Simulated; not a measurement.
# Tc of YbP (Fm-3m) from its phonons, part 2 of 2

Aim: the phonon-mediated transition temperature of YbP (Fm-3m) at ambient pressure, over a range of μ*. The cell shown first is a relaxed one, from steps not shown here.

DFT PBEsol, scalar-relativistic, plane waves, PAW; PAW set soft_1.

So far, log mean phonon energy ħω_log (meV): step 2 (electron–phonon run: q 3×3×3, k 9×9×9, scattering 12×12×12) 20.3; step 3 (k-mesh 12×12×12, scattering mesh 16×16×16, q mesh 4×4×4) 19.9.

### 4. Coupling and resistivity: q 4×4×4, k 16×16×16, scattering 24×24×24

The next rung changes the k mesh of the density and its response; the scattering mesh, which samples the Fermi surface.

Contents of input.yaml:

```yaml
crystal:
  lattice:
    - [0.0, 2.7582068751, 2.7582068751]
    - [2.7582068751, 0.0, 2.7582068751]
    - [2.7582068751, 2.7582068751, 0.0]
  atoms:
    - { symbol: Yb, position: [0.5, 0.5, 0.5] }
    - { symbol: P, position: [0.0, 0.0, 0.0] }
kpoints:
  mp_grid: { grid: [16, 16, 16] }
hamiltonian:
  xc: pbesol
  pseudopotentials: { kind: paw, paw: { folder: soft_1 }, xc_functional: pbe }
scf:
  occupations: { method: methfessel_paxton, width: 0.2 }
output:
  eigenvalues: true
phonons:
  method: dfpt
  qmesh: [4, 4, 4]
  temperatures: { t_max: 1000, t_step: 50 }
  qpath:
    path:
      - [[0.0, 0.0, 0.0], [0.5, 0.0, 0.5], [0.625, 0.25, 0.625]]
      - [[0.375, 0.375, 0.75], [0.0, 0.0, 0.0], [0.5, 0.5, 0.5], [0.5, 0.25, 0.75], [0.5, 0.0, 0.5]]
    npoints: 6
  electrical_resistivity:
    mesh: [24, 24, 24]
    temperatures: [20.0, 50.0, 80.0, 100.0, 150.0, 200.0, 273.0, 300.0, 400.0, 500.0, 600.0, 800.0]
  superconductivity: { mesh: [24, 24, 24] }
```

On the command line:

```
> dft run input.yaml --threads 16 --pin off --max-ram 92160MiB --backend cuda --events-out ev --progress --plain --runs-dir out --max-vram 78GiB
```

Numbers of over 12 decimals in the logs are rounded to 6 here.

What it wrote:

```text
[...]
Crystal: 2 atoms, lattice volume = 41.967 Å³
Basis set: ecut = 420 eV, 869 PW (Γ), exchange–correlation on 54×54×54 points (8 copies of the dense FFT grid, shifted against one another)
Bands: 19, of which v1, the nominal top of the filled ones, is band 15 counted from 1 (14 counted from 0)
Symmetry: 48 space group operations
k-points: 145 of 4096
[...]
SCF iter   1: F=—  HF=-14420.329385 eV  |F-HF|=—  |Δ(HF+E_count)|=         —  Δρ=1.61e-1  dr2=9.69e0  ethr=3.10e-3  ⟨swp⟩=6.3  Hψ=16377  notcnv=0
[...]
SCF iter   2: F=—  HF=-14419.505093 eV  |F-HF|=—  |Δ(HF+E_count)|=   8.24e-1  S|Δr|=    0.00e0  Δρ=7.16e-2  dr2=2.14e0  ethr=3.10e-3  ⟨swp⟩=3.3  Hψ=6196  notcnv=0
[...]
SCF iter  13: F=-14419.292801 eV  HF=-14419.292801 eV  |F-HF|=0.00e0  |Δ(HF+E_count)|=  1.46e-11  S|Δr|=    0.00e0  Δρ=1.01e-7  dr2=2.26e-12  ethr=1.00e-12  ⟨swp⟩=11.1  Hψ=24069  notcnv=0
SCF 1 converged in 13 iterations: F = -14419.292801 eV  dr2 = 2.26e-12
[...]
SCF 2 converged in 13 iterations: F = -14419.292801 eV  dr2 = 2.26e-12
[...]
SCF converged after 13 iterations
[...]
vibrations of 64 cells: unjudged by the run; compare a larger repeat
[...]
--- Superconductivity: potentials and phonons of a 4×4×4 supercell ---
           mesh         λ    ħω_log (meV)  μ* declared at (meV)
       24×24×24    0.1477          19.794               24.684
       12×12×12    0.1445          19.803               24.670
          6×6×6    0.1159          19.721               24.452
  λ by the species' shares of the modes' patterns: Yb 0.0578, P 0.0900
[...]
0.08      0.000         0.000    none_found    none_found    none_found    none_found     none_found
      0.10      0.000         0.000    none_found    none_found    none_found    none_found     none_found
      0.12      0.000         0.000    none_found    none_found    none_found    none_found     none_found
      0.13      0.000         0.000    none_found    none_found    none_found    none_found     none_found
      0.14          -             -    none_found    none_found    none_found    none_found     none_found
      0.16          -             -    none_found    none_found    none_found    none_found     none_found
      0.20          -             -    none_found    none_found    none_found    none_found     none_found
  none_found: no transition down to 0.1 K
[...]
vibrations of 64 cells: unjudged by the run; compare a larger repeat
[...]
```

It took 2.2 min on 1 × NVIDIA GB200 with 16 threads of Arm Neoverse V2, shared host; peak memory 40 GiB; 25 min of CPU time.

This step gave:

```
zero point energy                    : 0.06322 eV/cell
resistivity at 300 K                 : 9.363 μΩ cm
coupling constant λ                  : 0.1477
density of states at the Fermi level : 1.612 states/eV a spin and cell
log mean phonon energy ħω_log        : 19.79 meV
transport coupling constant λ_tr     : 0.167, 0.167, 0.167 (xx, yy, zz)
Drude plasma energy                  : 4.226, 4.226, 4.226 eV (xx, yy, zz)
resistivity times mean free path     : 8.418, 8.418, 8.418 × 10⁻¹⁶ Ω m² (xx, yy, zz)
second-moment phonon energy ħω₂      : 24.68 meV
coupling λ by branch                 : 0.0233, 0.0184, 0.015, 0.0415, 0.0284, 0.0213 (branches by rank of frequency)
```

An empty cell: under 1 mK by a formula, or no transition down to the floor of the Eliashberg search. Transition temperatures:

```csv
μ*,McMillan Tc (K),Allen–Dynes Tc (K)
0.08,-,-
0.1,-,-
0.12,-,-
0.13,-,-
0.14,-,-
0.16,-,-
0.2,-,-
```

The Eliashberg function α²F has structure finer than the step of the table below, so its rows give means over 1 meV, whole bins alone (the curve runs from 0.13 to 33.2 meV). Peaks (meV: height): α²F 31.1: 0.644; α²F tr 28.8: 0.407, 31.1: 0.769.

Table of Eliashberg function α²F by phonon energy; means over each step:

```csv
phonon energy (meV),α²F,α²F tr
1,1.3e-4,3.3e-6
2,7.7e-4,1.5e-4
3,0.00160,5.4e-4
4,0.00248,0.00127
5,0.00339,0.00228
6,0.00435,0.00327
7,0.00600,0.00473
8,0.00974,0.00753
9,0.0239,0.0184
10,0.0375,0.0329
11,0.0423,0.0441
12,0.0510,0.0598
13,0.0404,0.0483
14,0.0345,0.0403
15,0.0393,0.0540
16,0.00836,0.0145
17,8.9e-5,1.9e-4
18,0,0
19,0,0
20,0,0
21,0,0
22,0,0
23,0,0
24,0,0
25,0,0
26,0,0
27,0.00888,0.0130
28,0.185,0.257
29,0.257,0.346
30,0.268,0.323
31,0.447,0.482
32,0.173,0.198
```

The Eliashberg function α²F has structure finer than the step of the table below, so its rows give means over 1 meV, whole bins alone (the curve runs from 0.13 to 33.2 meV). Peaks (meV: height): α²F 31.1: 0.644; Yb 12.1: 0.0574, 12.9: 0.0505, 14.7: 0.0526, 31.1: 0.0594; P 28.3: 0.289, 31.1: 0.585.

Eliashberg function α²F against phonon energy; means over each step:

```csv
phonon energy (meV),α²F,Yb,P
1,1.3e-4,8.8e-5,2.0e-5
2,7.7e-4,6.4e-4,1.2e-4
3,0.00160,0.00138,2.4e-4
4,0.00248,0.00215,3.6e-4
5,0.00339,0.00290,4.9e-4
6,0.00435,0.00372,6.0e-4
7,0.00600,0.00521,7.9e-4
8,0.00974,0.00854,0.00118
9,0.0239,0.0211,0.00274
10,0.0375,0.0336,0.00392
11,0.0423,0.0386,0.00374
12,0.0510,0.0477,0.00328
13,0.0404,0.0388,0.00153
14,0.0345,0.0334,0.00110
15,0.0393,0.0385,7.4e-4
16,0.00836,0.00827,1.2e-4
17,8.9e-5,8.9e-5,0
18,0,0,0
19,0,0,0
20,0,0,0
21,0,0,0
22,0,0,0
23,0,0,0
24,0,0,0
25,0,0,0
26,0,0,0
27,0.00888,4.1e-5,0.00885
28,0.185,0.00258,0.183
29,0.257,0.0104,0.246
30,0.268,0.0165,0.251
31,0.447,0.0406,0.407
32,0.173,0.0144,0.159
```

### 5. Outcome

- meshes: q 4×4×4, k 16×16×16, scattering 24×24×24
- coupling constant λ: 0.148
- log mean phonon energy ħω_log: 19.8 meV

What this shows: In the last run (PBEsol, q 4×4×4, k 16×16×16, scattering 24×24×24), with λ = 0.15 and ħω_log = 19.8 meV, Tc at μ* = 0.13 is under 1 mK by the formulas. In that run Allen and Dynes's formula gives no transition above 0.05 K at μ* = 0.10 or more. By the run's own test λ is not converged in the fine mesh: it moves by 2 % between the two finest, and by up to 24 % in the other runs. The run's transport test calls it not converged in the mesh; ρ(300 K) moves by 2 % in the component that moves most. Over the runs, λ takes the values 0.145, 0.150 and 0.148, in the order shown. In this family the pairing and the mass enhancement may come from spin or valence fluctuations and not from phonons. μ* is a typed number, phonons are harmonic, and spin fluctuations are left out; with λ this near or under μ*(1 + 0.62 λ), the formulas give Tc only to its order of magnitude, or none.

[Logs are printed without paths, hosts, clocks, repeated set-up lines and the standing remarks that a program may print on its own settings, such as how far it seeks lower states.]

[Hosts, paths, dates, database ids (printed as entryN), source tags and the programs' standing remarks are cut or masked in the printed files.]
